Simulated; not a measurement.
# Na_i (8-fold void) in NaI (Fm-3m), charge 0, part 2 of 2

Aim: the structure, spin and electronic states of Na_i (8-fold void) in NaI (Fm-3m) with charge 0. The model is a cell of 54 host atoms with 1 Na put in.

Plane-wave PAW DFT, PBEsol; relaxation and single points of a defect supercell.

So far: The structure; Geometry, PBEsol.

## Step 3: Single point

Level of this step: plane-wave PAW DFT, PBEsol; single point of a neutral defect supercell on the structure relaxed with PBEsol; PAW set soft_1.

Defect states can disperse in a cell of this size, so the energy is taken again at a 2×2×2 shifted mesh, on the relaxed structure. This run also reports how far each state near the gap is spread, and the spin density at the nuclei.

The sampling is now a 2×2×2 shifted mesh.

q0_M1.point/input.yaml

```yaml
crystal:
  checkpoint: "../q0_M1.relax.run"
  host: checkpoint
basis:
  ecutwfc: 420
  xc_grid: 2
hamiltonian:
  xc: pbesol
  pseudopotentials: { kind: paw, paw: { folder: soft_1 }, xc_functional: pbe }
kpoints:
  mp_grid: { grid: [2, 2, 2], shift: [0.5, 0.5, 0.5] }
magnetization:
  spin_polarized: true
  initial_magnetization: 1
  spin_locking: { lock_magnetization: hard }
scf:
  occupations: { method: fermi_dirac, width: 0.01 }
  max_iter: 100
output:
  forces: true
  eigenvalues: true
  charged_corrections:
    epsilon: 3.48
    static_epsilon: 7.34
    defect_position: [0.75, 0.083333, 0.75]
  eigenstates: { localisation: true }
  populations: true
  efg: {}
  band_densities: [{ bands: [v1, v1] }, { bands: [c1, c1] }]
  write_density: true
  write_potential: true
  volumetric_format: npy
checkpoint:
  read: "../q0_M1.relax.run"
  write: "../q0_M1.point.run"
  compress: false
  write_wavefunctions: false
  write_every: 100000
```

The run is started by

```
$ dft run input.yaml --threads 4 --pin off --max-ram 15073MiB --backend cpu --events-out ev --progress --plain --runs-dir out
```

Numbers of over 12 decimals in the logs are rounded to 6 here.

What it wrote:

```text
[...]
crystal.checkpoint: the structure is that of <dir>, a `relax` run, at its step 5: its result, under pbesol at a charge of 0 e; 55 atoms read, 0 with a starting moment; crystal.structure_sha256 for this input is
I: output.efg is read without spin–orbit coupling, which moves field gradients at and beside such atoms by some per cent and up to a factor of two; PAW files take it under magnetization.noncollinear and magnetization.spin_orbit
[...]
Crystal: 55 atoms, lattice volume = 1771.634 Å³
Basis set: ecut = 420 eV, 34621 PW (Γ), exchange–correlation on 192×192×192 points (8 copies of the dense FFT grid, shifted against one another)
Bands: 428, of which v1, the nominal top of the filled ones, is band 356 counted from 1 (355 counted from 0)
Symmetry: 1 space group operations
[...]
k-points: 4 of 8 (time reversal used)
[...]
Starting moments: Σ|m| = 1 μB on 55 of 55 sites; this step starts from the density that it was given
[...]
SCF iter   9: F=-242064.817121 eV  HF=-242064.817121 eV  |F-HF|=0.00e0  |Δ(HF+E_count)|=  1.75e-10  Δρ=3.47e-8 (↑3.47e-8 ↓3.36e-8)  dr2=1.16e-10  dr2_m=4.62e-13  M=1.000 μB ∫|m|=1.025 μB  ethr=1.00e-12  ⟨swp⟩=5.4  Hψ=17467  notcnv=0
SCF 1 converged in 9 iterations: F = -242064.817121 eV  dr2 = 1.16e-10
[...]
SCF converged after 9 iterations
Stability checked in part: among states of this total moment the steps that led to this state did not find it unstable. No probe was made; neither looks for a lower state of another moment (fixed_total_moment; see scf.lower_state_search)
an eigenvalue changed by more than its tolerance at an iteration that met the thresholds in force, so the SCF went on 2 times: the last check was not made
the last check of whether an eigenvalue changes by more than its tolerance under the output density was not made (no_room)
Magnetization: 1.0000 μB (356.0000 up, 355.0000 down)
Absolute magnetization: 1.0171 μB (∫|ρ↑−ρ↓|, with the PAW one-centre terms)
[...]
Per-site moments (μB) at R_I (Å): [(0.00748043, 1.300573), (0.00474647, 1.315600), (0.00733773, 1.301484), [... 52 left out ...]
Free energy (F): -242064.817121 eV
[...]
Internal energy: -242064.817112 eV  (E = F + TS)
E sigma→0 (E₀):  -242064.817117 eV
Entropy (-TS):   -0.000009 eV (-0.000 meV/atom)
Fermi energy:    7.406625 (↑ 7.742478, ↓ 5.244930) eV
[...]
--- Forces (eV/Å), atoms counted from 1 ---
  atom   1  Na     0.00149127    -0.02000840     0.00084327
  atom   2  I      0.00084567    -0.00165950     0.00048136
  [... 2 atoms left out ...]
  atom   5  Na     0.01921115    -0.01592626    -0.01578923
  [... 18 atoms left out ...]
  atom  24  I      0.04011973    -0.03716692    -0.03638535
  [... 3 atoms left out ...]
  atom  28  I      0.00688047    -0.02289268     0.00612462
  [... 8 atoms left out ...]
  atom  37  Na    -0.01711764    -0.01886893     0.02028486
  [... 2 atoms left out ...]
  atom  40  I     -0.04077131    -0.03907888     0.04231862
  atom  41  Na     0.01737713     0.01561027     0.01413204
  atom  42  I      0.03655664     0.03905319     0.03962142
  [... 4 atoms left out ...]
  atom  47  Na    -0.01608035     0.01904421    -0.01727764
  [... 6 atoms left out ...]
  atom  54  I     -0.03902037     0.04266145    -0.03826602
  atom  55  Na    -0.00107951    -0.00158842    -0.00140614
  max |Σ_I F_I| component: 2.49e-7 eV/Å
--- PAW observables at the nuclei: V_zz in 10²¹ V/m², potentials from the cell's mean, atoms counted from 1 ---
  [... 8 lines on atoms farther from the defect left out ...]
  atom   5  Na V_zz =    +0.433951   η = 0.0238   by run symmetry: allowed
            electrostatic potential = -976.278694 V   contact ρ = 5895.557080 e/Å³   contact ρ_s (e/Å³): all electrons +0.397616, valence +0.384887
  [... 36 lines on atoms farther from the defect left out ...]
  atom  24  I  V_zz =    +4.125513   η = 0.0289   by run symmetry: allowed
[...]
atom  28  I  V_zz =    +2.311761   η = 0.6547   by run symmetry: allowed
[...]
atom  37  Na V_zz =    +0.445563   η = 0.0167   by run symmetry: allowed
[...]
atom  40  I  V_zz =    +4.162982   η = 0.0390   by run symmetry: allowed
[...]
atom  41  Na V_zz =    +0.451503   η = 0.0043   by run symmetry: allowed
[...]
atom  42  I  V_zz =    +4.619506   η = 0.0102   by run symmetry: allowed
[...]
atom  47  Na V_zz =    +0.439721   η = 0.0194   by run symmetry: allowed
[...]
atom  54  I  V_zz =    +4.119352   η = 0.0405   by run symmetry: allowed
[...]
atom  55  Na V_zz =    -0.020576   η = 0.6931   by run symmetry: allowed
[...]
--- Band table (eV; the first three rows and the last of 8) ---
[...]
[... further k-points left out ...]
--- Löwdin populations: 55 sites ---
  site symbol       q [e]    m [muB]
     0     Na      8.4090     0.0227
     1      I     17.5699     0.0069
  [... 2 atoms left out ...]
     4     Na      8.4207     0.0467
  [... 18 atoms left out ...]
    23      I     17.5576     0.0157
  [... 3 atoms left out ...]
    27      I     17.5656     0.0083
  [... 8 atoms left out ...]
    36     Na      8.4221     0.0486
  [... 2 atoms left out ...]
    39      I     17.5574     0.0156
    40     Na      8.4254     0.0523
    41      I     17.5570     0.0151
  [... 4 atoms left out ...]
    46     Na      8.4213     0.0475
  [... 6 atoms left out ...]
    53      I     17.5574     0.0157
    54     Na      8.4913     0.0837
  spilling = 0.001706 (of n_electrons = 711.000000)
--- Band densities, each state counted as filled ---
  window                                       electrons  max residual (eV)  cut levels
  bands: [v1, v1]                    1.000000 + 1.000000             1.3e-4           0
  bands: [c1, c1]                    1.000000 + 1.000000             6.9e-5           0
```

The job ended after 11 min (4 threads of Arm Neoverse V2, shared host; peak memory 13 GiB).

Reading the cycles: dr2 is the Hartree energy of the density residual (eV), the measure of convergence; HF is the Harris–Foulkes estimate of the energy, which meets the free energy F at convergence.

Under PBEsol at a 2×2×2 shifted mesh the largest force component on this structure is 0.04 eV/Å.

From eigenstates.tsv, first k-point; energies on the run's zero. The participation number counts the atoms that a state is spread over, of 55; bands count from 0.

```tsv
spin	band	energy (eV)	occupation	participation	largest share on	share
down	349	3.108	1.00	20.3	I34	0.11
down	350	3.122	1.00	23.9	I44	0.06
down	351	3.183	1.00	27.5	I44	0.07
down	352	3.183	1.00	27.4	I12	0.07
down	353	3.314	1.00	30.1	I6	0.05
down	354	3.314	1.00	30.1	I38	0.05
down	355	7.169	0.00	51.7	Na41	0.03
down	356	8.109	0.00	26.1	Na41	0.12
down	357	8.146	0.00	31.4	Na41	0.08
down	358	8.159	0.00	22.2	Na37	0.13
down	359	8.161	0.00	20.8	Na5	0.16
up	350	3.117	1.00	24.0	I44	0.06
up	351	3.178	1.00	27.4	I44	0.07
up	352	3.178	1.00	27.4	I12	0.07
up	353	3.309	1.00	30.0	I6	0.05
up	354	3.309	1.00	30.1	I38	0.05
up	355	7.111	1.00	50.5	Na55	0.03
up	356	8.027	0.00	19.2	Na41	0.17
up	357	8.071	0.00	23.7	Na37	0.15
up	358	8.077	0.00	19.4	Na47	0.16
up	359	8.080	0.00	15.7	Na5	0.20
up	360	8.276	0.00	48.5	Na39	0.03
```

Valence electrons by atom (Löwdin), nearest atoms first, with the excess over far atoms of the same element, which can also hold differences between inequivalent host sites (the log counts sites from 0):

```tsv
atom	distance from the centre (Å)	electrons	excess
Na55	0.01	8.491	0.087
I40	2.88	17.557	-0.011
I42	2.89	17.557	-0.011
I24	2.90	17.558	-0.011
I54	2.90	17.557	-0.011
Na47	3.19	8.421	0.017
Na5	3.19	8.421	0.016
Na41	3.19	8.425	0.021
```

The atoms' spheres hold 0.39 of the 1 μB, none over 0.02 μB.

Contact couplings A = (2/3) μ0 ge μB gN μN ρs / (2S h), for each element's most abundant magnetic isotope:

```tsv
atom	isotope	distance from the centre (Å)	contact spin density (e/Å³)	A (MHz)
I42	127I	2.89	5.44	725.6
I54	127I	2.90	5.34	712.5
I24	127I	2.90	5.33	711.3
I40	127I	2.88	5.31	709.2
I52	127I	5.37	2.52	335.6
I22	127I	5.36	2.51	335.3
I36	127I	5.36	2.51	334.9
I50	127I	5.37	2.37	316.6
I20	127I	5.37	2.37	316.2
I46	127I	5.36	2.36	314.6
```

Spin density in the ac plane at fractional y = 0.083, through the centre, with atoms of Na within 0.45 Å of it.

Values in units of 1e-3 e/Å³, 13 rows by 16 columns, each cell a mean:
```
0.8 0.2 0.1 0.3 0.8 1.1 0.8 0.1 0.4 2.0 3.2 2.1 0.3 0.2 0.8 1.1
1.1 0.4 0.3 0.5 0.3 1.0 0.8 0.1 1.6 0.6 3.1 3.6 0.7 1.2 0.6 0.7
0.8 0.8 0.2 0.2 0.1 0.5 0.9 0.4 0.4 0.3 1.2 1.8 1.5 0.6 0.4 0.1
1.1 0.9 0.6 0.4 0.2 0.4 0.7 1.0 1.3 1.8 3.1 2.6 2.5 2.6 2.6 1.5
1.5 0.6 0.3 0.4 0.5 0.5 0.4 0.3 0.8 1.9 3.4 3.4 1.3 1.6 3.2 2.8
1.5 0.5 0.2 0.3 0.3 0.5 0.3 0.2 0.4 0.4 1.7 1.9 0.3 0.9 0.6 1.5
1.0 0.8 0.2 0.4 0.1 0.4 0.6 0.2 0.4 0.2 0.5 1.2 0.5 0.5 0.6 0.1
0.8 0.8 0.5 0.2 0.2 0.4 0.6 0.6 0.3 0.2 0.3 0.7 0.9 0.7 0.5 0.6
1.0 0.6 0.4 0.4 0.4 0.5 0.5 0.4 0.5 0.5 0.5 0.5 0.4 0.7 1.1 1.1
0.7 0.3 0.2 0.1 0.3 0.4 0.3 0.1 0.2 0.3 0.5 0.3 0.0 0.2 0.3 0.7
0.5 0.3 0.2 0.6 0.1 0.4 0.4 0.1 0.6 0.2 0.3 0.5 0.1 0.4 0.3 0.2
0.4 0.4 0.3 0.2 0.2 0.4 0.7 0.6 0.4 0.2 0.5 0.8 0.7 0.4 0.2 0.1
0.5 0.4 0.4 0.6 0.7 0.9 0.9 0.8 1.3 1.5 1.5 1.2 0.8 1.0 1.0 0.7
```
Columns run along a (13.6 Å), rows up along c (13.6 Å). Atoms in or near the plane, at fractional coordinates: Na at (0.75, 0.75).

Electrostatic potential energy in the ac plane at fractional y = 0.083, through the centre, with atoms of Na within 0.45 Å of it. With pseudopotentials it is smooth inside the atoms' cores, unlike the true potential.

Ten even steps from '0' (-13 eV) to '9' (9 eV), each cell a mean:
```
78899999987677899999998877899999998876
78888767888777888766789888889876678887
88987411378888888620268888888873025788
99998620037999999851036888777885202689
99999975457899999987667887312578765789
99999999888999999999988887200027888899
99999999988899999999998888620004788899
88999999887778999999988888876446788888
78899999987667899999987778888888888887
77888777888777888877788777889877788888
88888621478888888741257888899874246899
99998730047999999861026899999974002689
99999986557899999987556899999998644689
99999999888999999999888899999999988889
99999999988899999999988889999999998889
89999999887778999999987778899999998777
78999999987667899999988766789999998776
78888767888777888766788877788876678887
88887401378888888740257888888861026888
99998620037999999862026899999974002689
99999975457899999997656899999998645689
99999999888999999999888899999999988889
99999999888899999999988889999999998888
89999999887788999999987778899999998777
```
Columns run along a (13.6 Å; values clipped at the 3rd and 97th percentile), rows up along c (13.6 Å). Atoms in or near the plane, at fractional coordinates: Na at (0.75, 0.75).

Valence density in the ac plane at fractional y = 0.083, through the centre, with atoms of Na within 0.45 Å of it. It is the smooth field of the valence electrons, not physical close to the nuclei.

Values in units of 1e0 e/Å³, 13 rows by 16 columns, each cell a mean:
```
0.1 0.1 0.2 0.1 0.1 0.1 0.1 0.2 0.2 0.1 0.0 0.0 0.1 0.2 0.1 0.1
0.0 0.1 0.5 0.6 0.2 0.0 0.1 0.4 0.6 0.2 0.1 0.0 0.2 0.5 0.5 0.1
0.0 0.0 0.2 0.4 0.2 0.1 0.0 0.1 0.3 0.3 0.1 2.8 1.9 0.2 0.3 0.2
0.0 0.0 0.0 0.1 0.1 0.0 0.0 0.0 0.0 0.1 0.1 2.8 6.9 0.2 0.1 0.1
0.1 0.1 0.1 0.1 0.1 0.1 0.1 0.1 0.1 0.1 0.0 0.0 0.1 0.1 0.0 0.0
0.0 0.1 0.4 0.4 0.1 0.0 0.1 0.3 0.5 0.2 0.0 0.0 0.2 0.4 0.3 0.1
0.0 0.1 0.3 0.5 0.3 0.1 0.0 0.2 0.5 0.4 0.1 0.0 0.1 0.4 0.5 0.2
0.0 0.0 0.0 0.1 0.1 0.0 0.0 0.0 0.1 0.1 0.1 0.0 0.0 0.1 0.2 0.1
0.0 0.0 0.1 0.0 0.1 0.1 0.0 0.1 0.0 0.1 0.1 0.0 0.1 0.0 0.0 0.1
0.1 0.1 0.3 0.3 0.1 0.1 0.1 0.3 0.3 0.1 0.1 0.1 0.2 0.4 0.2 0.1
0.0 0.1 0.4 0.6 0.2 0.0 0.0 0.3 0.6 0.4 0.1 0.0 0.2 0.6 0.5 0.1
0.0 0.0 0.1 0.2 0.2 0.1 0.0 0.0 0.2 0.2 0.1 0.0 0.0 0.1 0.3 0.1
0.0 0.0 0.0 0.0 0.1 0.0 0.0 0.0 0.0 0.1 0.0 0.0 0.0 0.0 0.0 0.1
```
Columns run along a (13.6 Å), rows up along c (13.6 Å). Atoms in or near the plane, at fractional coordinates: Na at (0.75, 0.75).

From the caveats of place-levels on the PBEsol run of this state at a 2×2×2 shifted mesh, each cut to its opening words:

- charge 0 (1 μB): a band-filling correction moves a carrier to the host's band edge, which changes its energy by -0.323 eV
- charge 0 (1 μB): its displacements don't fall off away from the defect: farther atoms stand 0.038 Å off the host's places
- charge 0 (1 μB): its moments are held at its close (magnetization.spin_locking), by a field of 0.238 eV a Bohr magneton, and its energy and levels are of the state that this [...]

## Step 4: Outcome

```json
{
 "charge": "0",
 "total moment": "1.00 μB, locked in the input",
 "energy gained in the first finished relaxation of this state as set up": "0.95 eV, from the start as set up",
 "largest displacement from the places given at the start": "0.43 Å",
 "neighbours of Na55": "I 2.89, I 2.89, I 2.89, I 2.89, Na 3.19, Na 3.19, Na 3.19, Na 3.20 Å",
 "states at the filling edge": "highest filled above lowest empty"
}
```

**Reading.** At charge 0 the cell relaxes by 0.95 eV from its start (a figure that depends in part on that start) in its first finished relaxation; after the last one (PBEsol) atoms stand up to 0.43 Å from the places given at the start. place-levels (PBEsol) holds charge 0 at 1 μB, and puts (+1/0) at 3.62 eV (with band filling) (no change of the lowest state) and (0/−1) at 3.61 eV (with band filling) (no change of the lowest state) above the valence top, with a gap of 3.59 eV. The energy fell by 0.949 eV from the randomly displaced start; against the sites as typed, Na37 ends farthest off, by 0.43 Å, once the mean shift is taken out. Under PBEsol at a 2×2×2 shifted mesh, the highest filled level lies above the lowest empty one, over k-points or spin channels, under a smearing of 0.01 eV. Under PBEsol at a 2×2×2 shifted mesh, the place-levels run that reads this state adds a band-filling term of -0.32 eV, which it does where it finds carriers beyond a band edge of the host. Under PBEsol the spin or a carrier reads as spread out; as far as it is, those hyperfine couplings shrink as the cell grows and aren't those of a centre alone. Keep in mind: PBEsol makes the gap too small and tends to spread out bound carriers; spin–orbit coupling, which can matter with heavy atoms, is left out.

[Logs are printed without paths, hosts, clocks, repeated set-up lines and the standing remarks that a program may print on its own settings, such as how far it seeks lower states.]

[Hosts, paths, dates, database ids (printed as entryN), source tags and the programs' standing remarks are cut or masked in the printed files.]

[A defect's name tells the site on which it was built; relaxed atoms can leave that site.]

[For some hosts the program warned that the k-mesh of the response run may be too coarse for force constants and the static dielectric constant; such warnings are not shown here.]
